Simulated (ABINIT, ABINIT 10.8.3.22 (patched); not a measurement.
## How the form of the self-energy moves the gap of BeS (F-43m)

How much does the gap of BeS (F-43m) depend on the approximation to the self-energy?

Calculated with ABINIT 10.8.3.22 (patched build); PBE and many-body steps on it, plane waves.

The database entry behind the starting cell differs from later determinations by our own check (0.1 to 0.3 % short, probably kX units), so it need not match the best structure at ambient conditions.

## (1) The structure

The structure is cubic, space group F-43m (No. 216). Conventional cell: a = 4.850 Å, b = 4.850 Å, c = 4.850 Å, α = 90.00°, β = 90.00°, γ = 90.00°. Be has 4 S at 2.10 Å nearest. Nearest to S lie 4 Be at 2.10 Å. Farther neighbours and most contacts between anions are not listed.

The cell and positions come from the Crystallography Open Database and are kept as given unless a step says otherwise.

## (2) Empty states on the mesh, 4×4×4 mesh, 48 bands

This step: ABINIT 10.8.3.22 (patched build); DFT, PBE, plane waves, norm-conserving pseudopotentials.

The sums over transitions need many empty states on a uniform mesh; this step solves for them.

Contents of run.abi:

```
acell 3*1.0 Angstrom
rprim 
  0.000000000000 2.425000000000 2.425000000000
  2.425000000000 -0.000000000000 2.425000000000
  2.425000000000 2.425000000000 -0.000000000000
ntypat 2
znucl 4 16
natom 2
typat 1 2
xred 
  0.000000000000 0.000000000000 0.000000000000
  0.250000000000 0.250000000000 0.250000000000
pp_dirpath "pseudos"
pseudos "Be.upf, S.upf"
ecut 38
ngkpt 4 4 4
nshiftk 1
shiftk 0 0 0
kptopt 1
chksymbreak 0
iscf -2
irdden 1
istwfk *1
nband 48
nbdbuf 4
tolwfr 1e-09
nstep 60
prtvol 0
indata_prefix "in"
outdata_prefix "out"
tmpdata_prefix "tmp"
```

Launch:

```console
$ abinit run.abi > log
```

Numbers of over 12 decimals in the logs are rounded to 6 here.

The log of the run:

```text
.Version 10.8.3.22 of ABINIT. v10.8.2 released Aug 2026.

 Symmetries : space group F-4 3 m (#216); Bravais cF (face-center cubic)
[... echo of the input left out ...]
== DATASET  1 ==================================================================
-   mpi_nproc: 1, omp_nthreads: -1 (-1 if OMP is not activated)

--- !DatasetInfo
iteration_state: {dtset: 1, }
dimensions: {natom: 2, nkpt: 8, mband: 48, nsppol: 1, nspinor: 1, nspden: 1, mpw: 2180, }
cutoff_energies: {ecut:  38.0, pawecutdg:  -1.0, }
[...]
1.97148    2.02882    2.02882    2.02882    2.22469    2.22469    2.22469    2.35002
   2.35002    2.35101    2.35494    2.35494    2.35494    2.35619    2.35619    2.35619
 prteigrs : prtvol=0 or 1, do not print more k-points.

== END DATASET(S) ==============================================================
================================================================================

 -outvars: echo values of variables after computation  --------
            nband          48
             nkpt           8
          spgroup         216
 [... the other variables as echoed above ...]

 Calculation completed.
```

Elapsed: 12 s, on 1 MPI rank of Arm Neoverse V2, shared host; peak memory 0.07 GiB.

This step gave:

```yaml
gap: 3.114 eV
k_of_the_valence_top: 0, 0, 0
k_of_the_conduction_bottom: 0.5, 0.5, 0
least_direct_gap: 5.664 eV
k_points_computed: 8
lowest_point_of_the_top_converged_band_above_the_valence_top: 60.1100 eV
```

On this mesh the gap is 3.114 eV.

The density comes from a self-consistent run that is not shown.

## (3) Screening, 4×4×4 mesh, 44 bands, screening to 152.4 eV

The RPA dielectric matrix is built and inverted for each q.

This step: RPA screening on PBE, plane waves, norm-conserving pseudopotentials.

run.abi: that of step 2 with these lines changed.

```diff
@@ -20,10 +20,11 @@
 chksymbreak 0
-iscf -2
-irdden 1
 istwfk *1
-nband 48
-nbdbuf 4
-tolwfr 1e-09
-nstep 60
-prtvol 0
+occopt 1
+irdwfk 1
+optdriver 3
+nband 44
+ecuteps 5.6
+inclvkb 2
+awtr 1
+symchi 1
 indata_prefix "in"
```

Launch:

```console
$ abinit run.abi > log
```

The log of the run:

```text
.Version 10.8.3.22 of ABINIT. v10.8.2 released Aug 2026.

 Symmetries : space group F-4 3 m (#216); Bravais cF (face-center cubic)
[... echo of the input left out ...]
== DATASET  1 ==================================================================
-   mpi_nproc: 1, omp_nthreads: -1 (-1 if OMP is not activated)

--- !DatasetInfo
iteration_state: {dtset: 1, }
dimensions: {natom: 2, nkpt: 8, mband: 44, nsppol: 1, nspinor: 1, nspden: 1, mpw: 2180, }
cutoff_energies: {ecut:  38.0, pawecutdg:  -1.0, }
electrons: {nelect:   1.00000000E+01, charge:   0.00000000E+00, occopt:   1.00000000E+00, tsmear:   1.00000000E-02, }

 SCREENING: Calculation of the susceptibility and dielectric matrices

 Based on a program developped by R.W. Godby, V. Olevano, G. Onida, and L. Reining.
 Incorporated in ABINIT by V. Olevano, G.-M. Rignanese, and M. Torrent.
.Using double precision arithmetic ; gwpc =  8

[... cell and pseudopotentials left out ...]
--------------------------------------------------------------------------------

 ==== K-mesh for the wavefunctions ====
 Number of points in the irreducible wedge :     8
[... list of points left out ...]
 Together with 24 symmetry operations and time-reversal symmetry
 yields    64 points in the full Brillouin Zone.

 ==== Q-mesh for the screening function ====
 Number of points in the irreducible wedge :     8
[... list of points left out ...]
 Together with 24 symmetry operations and time-reversal symmetry
 yields    64 points in the full Brillouin Zone.

 setmesh: FFT mesh size selected  =    25x   25x   25
          total number of points  =        15625

 vcoul_init : cutoff-mode = AUXILIARY_FUNCTION
 q-points for optical limit:   1
     1)      0.000010    0.000020    0.000030

- screening: taking advantage of time-reversal symmetry
- Maximum band index for partially occupied states nbvw = 5
- Remaining bands to be divided among processors   nbcw = 39
- Number of bands treated by each node ~39

 Number of electrons calculated from density =   10.0000; Expected =   10.0000
 average of density, n =  0.051956
 r_s =    1.6625
 omega_plasma =   21.9874 [eV]

 calculating chi0 at frequencies [eV] :
  1    0.000000E+00    0.000000E+00
  2    0.000000E+00    2.198744E+01

--------------------------------------------------------------------------------
  q-point number  1        q = ( 0.000000, 0.000000, 0.000000) [r.l.u.]
--------------------------------------------------------------------------------
[... chi0 elements left out ...]
 For q-point:  0.000010 0.000020 0.000030
  dielectric constant =   5.7326
  dielectric constant without local fields =   6.6347

  Average fulfillment of the sum rule on Im[epsilon] for q-point    1 :     66.37  [%]
[... wings left out ...]
  q-point number  2        q = ( 0.250000, 0.000000, 0.000000) [r.l.u.]
--------------------------------------------------------------------------------
[... chi0 elements left out ...]
  Average fulfillment of the sum rule on Im[epsilon] for q-point    2 :     77.81  [%]

 [... 6 further q-points ...]
```

Run time: 7.9 s. Hardware: 1 MPI rank; peak memory 0.16 GiB.

This step gave:

```yaml
eps_infinity_with_local_fields_on_this_mesh_along_the_program_s_q_direction: 5.733
the_same_without_local_fields: 6.635
plasma_frequency: 21.99 eV
plane_waves_in_the_screening_matrix: 113
```

Local fields lower ε∞ by 14 %. On a Γ-centred mesh this coarse the value itself is usually too large, while a short band sum pulls it down.

## (4) G0W0, Godby-Needs plasmon pole

The self-energy is evaluated for the states that the input lists, and the levels follow from it, in one-shot runs by the linearised quasiparticle equation.

This step: G0W0 on PBE, plane waves, norm-conserving pseudopotentials.

run.abi: that of step 3 with these lines changed.

```diff
@@ -23,8 +23,17 @@
 irdwfk 1
-optdriver 3
+optdriver 4
 nband 44
+gwcalctyp 0
+ecutsigx 38
+symsigma 1
+nkptgw 2
+kptgw 
+  0.0000000000 0.0000000000 0.0000000000
+  0.5000000000 0.5000000000 0.0000000000
+bdgw 
+  3 8
+  4 7
 ecuteps 5.6
-inclvkb 2
-awtr 1
-symchi 1
+irdscr 1
+ppmodel 1
 indata_prefix "in"
```

Launch:

```console
$ abinit run.abi > log
```

The log of the run:

```text
.Version 10.8.3.22 of ABINIT. v10.8.2 released Aug 2026.

 Symmetries : space group F-4 3 m (#216); Bravais cF (face-center cubic)
[... echo of the input left out ...]
== DATASET  1 ==================================================================
-   mpi_nproc: 1, omp_nthreads: -1 (-1 if OMP is not activated)

--- !DatasetInfo
iteration_state: {dtset: 1, }
dimensions: {natom: 2, nkpt: 8, mband: 44, nsppol: 1, nspinor: 1, nspden: 1, mpw: 2180, }
cutoff_energies: {ecut:  38.0, pawecutdg:  -1.0, }
electrons: {nelect:   1.00000000E+01, charge:   0.00000000E+00, occopt:   1.00000000E+00, tsmear:   1.00000000E-02, }

 SIGMA: Calculation of the GW corrections

 Based on a program developped by R.W. Godby, V. Olevano, G. Onida, and L. Reining.
 Incorporated in ABINIT by V. Olevano, G.-M. Rignanese, and M. Torrent.
.Using double precision arithmetic ; gwpc =  8

[... cell and pseudopotentials left out ...]
--------------------------------------------------------------------------------

 ==== K-mesh for the wavefunctions ====
 Number of points in the irreducible wedge :     8
[... list of points left out ...]
 Together with 24 symmetry operations and time-reversal symmetry
 yields    64 points in the full Brillouin Zone.

 ==== Q-mesh for screening function ====
 Number of points in the irreducible wedge :     8
[... list of points left out ...]
 Together with 24 symmetry operations and time-reversal symmetry
 yields    64 points in the full Brillouin Zone.

 vcoul_init : cutoff-mode = AUXILIARY_FUNCTION
 q-points for optical limit:   1
     1)      0.000010    0.000020    0.000030
 setmesh: FFT mesh size selected  =    36x   36x   36
          total number of points  =        46656

 Number of electrons calculated from density =   10.0000; Expected =   10.0000
 average of density, n =  0.051956
 r_s =    1.6625
 omega_plasma =   21.9874 [eV]

 === KS Band Gaps ===
  >>>> For spin  1
   Minimum direct gap =   5.6639 [eV], located at k-point      :   0.0000  0.0000  0.0000
   Fundamental gap    =   3.1135 [eV], Top of valence bands at :   0.0000  0.0000  0.0000
                                       Bottom of conduction at :   0.5000  0.5000  0.0000
 SIGMA fundamental parameters:
 PLASMON POLE MODEL  1
 number of plane-waves for SigmaX                 2109
 number of plane-waves for SigmaC and W            113
 number of plane-waves for wavefunctions          2109
 number of bands                                    44
 number of independent spin polarizations            1
 number of spinorial components                      1
 number of k-points in IBZ                           8
 number of q-points in IBZ                           8
 number of symmetry operations                      24
 number of k-points in BZ                           64
 number of q-points in BZ                           64
 number of frequencies for dSigma/dE                 9
 frequency step for dSigma/dE [eV]                0.25
 number of omega for Sigma on real axis              0
 max omega for Sigma on real axis  [eV]           0.00
 zcut for avoiding poles [eV]                     0.10

 EPSILON^-1 parameters (SCR file):
 dimension of the eps^-1 matrix on file            113
 dimension of the eps^-1 matrix used               113
 number of plane-waves for wavefunctions          2109
 number of bands                                    44
 number of q-points in IBZ                           8
 number of frequencies                               2
 number of real frequencies                          1
 number of imag frequencies                          1

 matrix elements of self-energy operator (all in [eV])

 Perturbative Calculation

--- !SelfEnergy_ee
iteration_state: {dtset: 1, }
kpoint     : [   0.000,    0.000,    0.000, ]
spin       : 1
KS_gap     :    5.664
QP_gap     :    7.462
Delta_QP_KS:    1.798
data: !SigmaeeData |
     Band     E0 <VxcDFT>   SigX SigC(E0)      Z dSigC/dE  Sig(E)    E-E0       E
        3   3.822 -13.734 -16.694   1.961   0.795  -0.257 -14.528  -0.795   3.027
        4   3.822 -13.734 -16.694   1.961   0.795  -0.257 -14.528  -0.795   3.027
        5   3.822 -13.734 -16.694   1.961   0.795  -0.257 -14.528  -0.795   3.027
        6   9.486 -11.063  -5.752  -4.076   0.812  -0.231 -10.060   1.003  10.489
        7   9.486 -11.063  -5.752  -4.076   0.812  -0.231 -10.060   1.003  10.489
        8   9.486 -11.063  -5.752  -4.076   0.812  -0.231 -10.060   1.003  10.489

--- !SelfEnergy_ee
iteration_state: {dtset: 1, }
kpoint     : [   0.500,    0.500,    0.000, ]
spin       : 1
KS_gap     :    5.752
QP_gap     :    7.241
Delta_QP_KS:    1.489
data: !SigmaeeData |
     Band     E0 <VxcDFT>   SigX SigC(E0)      Z dSigC/dE  Sig(E)    E-E0       E
        4   1.183 -12.598 -16.427   2.594   0.786  -0.272 -13.569  -0.971   0.213
        5   1.183 -12.598 -16.427   2.594   0.786  -0.272 -13.569  -0.971   0.213
        6   6.935  -9.342  -5.026  -3.687   0.825  -0.211  -8.823   0.519   7.454
        7   8.740 -10.497  -5.690  -3.850   0.819  -0.221  -9.713   0.784   9.524

== END DATASET(S) ==============================================================
================================================================================

 -outvars: echo values of variables after computation  --------
           etotal      0.0000000000E+00
            nband          44
             nkpt           8
          spgroup         216
 [... the other variables as echoed above ...]

 Calculation completed.
```

The job ended after 4.3 s (1 MPI rank; peak memory 0.16 GiB).

This step gave:

```yaml
g0w0_gap_on_the_points_computed: 4.427 eV
starting_gap_on_the_mesh: 3.114 eV
k_of_the_valence_top: 0, 0, 0
k_of_the_conduction_bottom: 0.5, 0.5, 0
z_at_the_valence_top: 0.795
z_at_the_conduction_bottom: 0.825
least_direct_g0w0_gap_on_the_computed_points: 7.241 eV
```

The gap on the mesh goes from 3.11 eV to 4.43 eV, a correction of +1.31 eV.

## (5) G0W0, Hybertsen-Louie plasmon pole

run.abi: that of step 4 with these lines changed.

```diff
@@ -37,3 +37,3 @@
 irdscr 1
-ppmodel 1
+ppmodel 2
 indata_prefix "in"
```

Launch:

```console
$ abinit run.abi > log
```

The log of the run:

```text
.Version 10.8.3.22 of ABINIT. v10.8.2 released Aug 2026.

 Symmetries : space group F-4 3 m (#216); Bravais cF (face-center cubic)
[... echo of the input left out ...]
== DATASET  1 ==================================================================
-   mpi_nproc: 1, omp_nthreads: -1 (-1 if OMP is not activated)

--- !DatasetInfo
iteration_state: {dtset: 1, }
dimensions: {natom: 2, nkpt: 8, mband: 44, nsppol: 1, nspinor: 1, nspden: 1, mpw: 2180, }
cutoff_energies: {ecut:  38.0, pawecutdg:  -1.0, }
electrons: {nelect:   1.00000000E+01, charge:   0.00000000E+00, occopt:   1.00000000E+00, tsmear:   1.00000000E-02, }

 SIGMA: Calculation of the GW corrections

 Based on a program developped by R.W. Godby, V. Olevano, G. Onida, and L. Reining.
 Incorporated in ABINIT by V. Olevano, G.-M. Rignanese, and M. Torrent.
.Using double precision arithmetic ; gwpc =  8

[... cell and pseudopotentials left out ...]
--------------------------------------------------------------------------------

 ==== K-mesh for the wavefunctions ====
 Number of points in the irreducible wedge :     8
[... list of points left out ...]
 Together with 24 symmetry operations and time-reversal symmetry
 yields    64 points in the full Brillouin Zone.

 ==== Q-mesh for screening function ====
 Number of points in the irreducible wedge :     8
[... list of points left out ...]
 Together with 24 symmetry operations and time-reversal symmetry
 yields    64 points in the full Brillouin Zone.

 vcoul_init : cutoff-mode = AUXILIARY_FUNCTION
 q-points for optical limit:   1
     1)      0.000010    0.000020    0.000030
 setmesh: FFT mesh size selected  =    36x   36x   36
          total number of points  =        46656

 Number of electrons calculated from density =   10.0000; Expected =   10.0000
[...]
number of omega for Sigma on real axis              0
 max omega for Sigma on real axis  [eV]           0.00
 zcut for avoiding poles [eV]                     0.10

 EPSILON^-1 parameters (SCR file):
 dimension of the eps^-1 matrix on file            113
 dimension of the eps^-1 matrix used               113
 number of plane-waves for wavefunctions          2109
 number of bands                                    44
 number of q-points in IBZ                           8
 number of frequencies                               2
 number of real frequencies                          1
 number of imag frequencies                          1

 matrix elements of self-energy operator (all in [eV])

 Perturbative Calculation

--- !SelfEnergy_ee
iteration_state: {dtset: 1, }
kpoint     : [   0.000,    0.000,    0.000, ]
spin       : 1
KS_gap     :    5.664
QP_gap     :    7.415
Delta_QP_KS:    1.751
data: !SigmaeeData |
     Band     E0 <VxcDFT>   SigX SigC(E0)      Z dSigC/dE  Sig(E)    E-E0       E
        3   3.822 -13.734 -16.694   1.743   0.830  -0.205 -14.743  -1.010   2.812
        4   3.822 -13.734 -16.694   1.743   0.830  -0.205 -14.743  -1.010   2.812
        5   3.822 -13.734 -16.694   1.743   0.830  -0.205 -14.743  -1.010   2.812
[...]
--- !SelfEnergy_ee
iteration_state: {dtset: 1, }
kpoint     : [   0.500,    0.500,    0.000, ]
spin       : 1
KS_gap     :    5.752
QP_gap     :    7.396
Delta_QP_KS:    1.645
data: !SigmaeeData |
     Band     E0 <VxcDFT>   SigX SigC(E0)      Z dSigC/dE  Sig(E)    E-E0       E
[...]
6   6.935  -9.342  -5.026  -3.871   0.852  -0.174  -8.963   0.379   7.314
        7   8.740 -10.497  -5.690  -4.269   0.844  -0.184 -10.043   0.455   9.195

== END DATASET(S) ==============================================================
================================================================================

 -outvars: echo values of variables after computation  --------
           etotal      0.0000000000E+00
            nband          44
             nkpt           8
          spgroup         216
 [... the other variables as echoed above ...]

 Calculation completed.
```

The job ended after 4.7 s (1 MPI rank; peak memory 0.16 GiB).

This step gave:

| Quantity | Value |
| --- | --- |
| G0W0 gap on the points computed | 4.502 eV |
| starting gap on the mesh | 3.114 eV |
| k of the valence top | 0, 0, 0 |
| k of the conduction bottom | 0.5, 0.5, 0 |
| Z at the valence top | 0.83 |
| Z at the conduction bottom | 0.852 |
| least direct G0W0 gap on the computed points | 7.396 eV |

Against G0W0 in ABINIT (4×4×4 mesh, 44 bands, screening to 152.4 eV, Godby-Needs plasmon pole), the gap moves by +0.075 eV.

## (6) G0W0, von der Linden-Horsch plasmon pole

run.abi: that of step 5 with these lines changed.

```diff
@@ -37,3 +37,3 @@
 irdscr 1
-ppmodel 2
+ppmodel 3
 indata_prefix "in"
```

Launch:

```console
$ abinit run.abi > log
```

The log of the run:

```text
.Version 10.8.3.22 of ABINIT. v10.8.2 released Aug 2026.

 Symmetries : space group F-4 3 m (#216); Bravais cF (face-center cubic)
[... echo of the input left out ...]
== DATASET  1 ==================================================================
-   mpi_nproc: 1, omp_nthreads: -1 (-1 if OMP is not activated)

--- !DatasetInfo
iteration_state: {dtset: 1, }
dimensions: {natom: 2, nkpt: 8, mband: 44, nsppol: 1, nspinor: 1, nspden: 1, mpw: 2180, }
cutoff_energies: {ecut:  38.0, pawecutdg:  -1.0, }
[...]
Band     E0 <VxcDFT>   SigX SigC(E0)      Z dSigC/dE  Sig(E)    E-E0       E
[...]
6   6.935  -9.342  -5.026  -4.019   0.857  -0.166  -9.087   0.255   7.190
        7   8.740 -10.497  -5.690  -4.150   0.853  -0.172  -9.936   0.561   9.301

== END DATASET(S) ==============================================================
================================================================================

 -outvars: echo values of variables after computation  --------
           etotal      0.0000000000E+00
            nband          44
             nkpt           8
          spgroup         216
 [... the other variables as echoed above ...]

 Calculation completed.
```

Wall time 2.8 s (1 MPI rank); peak memory 0.16 GiB.

This step gave:

| Item | Value |
| --- | --- |
| G0W0 gap on the points computed | 4.429 eV |
| starting gap on the mesh | 3.114 eV |
| k of the valence top | 0, 0, 0 |
| k of the conduction bottom | 0.5, 0.5, 0 |
| least direct G0W0 gap on the computed points | 7.335 eV |

Against G0W0 in ABINIT (4×4×4 mesh, 44 bands, screening to 152.4 eV, Godby-Needs plasmon pole), the gap moves by +0.002 eV.

## (7) G0W0, Engel-Farid plasmon pole

run.abi: that of step 6 with these lines changed.

```diff
@@ -37,3 +37,3 @@
 irdscr 1
-ppmodel 3
+ppmodel 4
 indata_prefix "in"
```

Launch:

```console
$ abinit run.abi > log
```

The log of the run:

```text
.Version 10.8.3.22 of ABINIT. v10.8.2 released Aug 2026.

 Symmetries : space group F-4 3 m (#216); Bravais cF (face-center cubic)
[... echo of the input left out ...]
== DATASET  1 ==================================================================
-   mpi_nproc: 1, omp_nthreads: -1 (-1 if OMP is not activated)

--- !DatasetInfo
iteration_state: {dtset: 1, }
dimensions: {natom: 2, nkpt: 8, mband: 44, nsppol: 1, nspinor: 1, nspden: 1, mpw: 2180, }
cutoff_energies: {ecut:  38.0, pawecutdg:  -1.0, }
[...]
Band     E0 <VxcDFT>   SigX SigC(E0)      Z dSigC/dE  Sig(E)    E-E0       E
[...]
6   6.935  -9.342  -5.026  -3.851   0.836  -0.195  -8.953   0.389   7.324
        7   8.740 -10.497  -5.690  -4.008   0.831  -0.203  -9.833   0.664   9.405

== END DATASET(S) ==============================================================
================================================================================

 -outvars: echo values of variables after computation  --------
           etotal      0.0000000000E+00
            nband          44
             nkpt           8
          spgroup         216
 [... the other variables as echoed above ...]

 Calculation completed.
```

It took 2.7 s on 1 MPI rank; peak memory 0.16 GiB.

Numbers from this step:

- G0W0 gap on the points computed: 4.502 eV
- starting gap on the mesh: 3.114 eV
- k of the valence top: 0, 0, 0
- k of the conduction bottom: 0.5, 0.5, 0
- least direct G0W0 gap on the computed points: 7.342 eV

Against G0W0 in ABINIT (4×4×4 mesh, 44 bands, screening to 152.4 eV, Godby-Needs plasmon pole), the gap moves by +0.075 eV.

(Part 1 of 2 ends here.)

[Paths, hosts, dates, memory and timing lines, banners, echoed tables and standing remarks are left out of the program output.]

[Logs are printed without paths, hosts, clocks, repeated set-up lines and the standing remarks that a program may print on its own settings, such as how far it seeks lower states.]

[Runs of the session that timed out or met a known fault of the program may be left out.]

[Hosts, paths, dates, database ids (printed as entryN), source tags and the programs' standing remarks are cut or masked in the printed files.]

[G0W0 gaps are taken among the corrected bands and points alone; a level outside them can change the order at an edge.]

[Where the unnamed code stands beside ABINIT at settings called matched, ABINIT's density can come from a denser mesh and the files from another edition; pairs whose starting gaps differed by over 0.03 eV were left out, so agreement reads better than it is.]
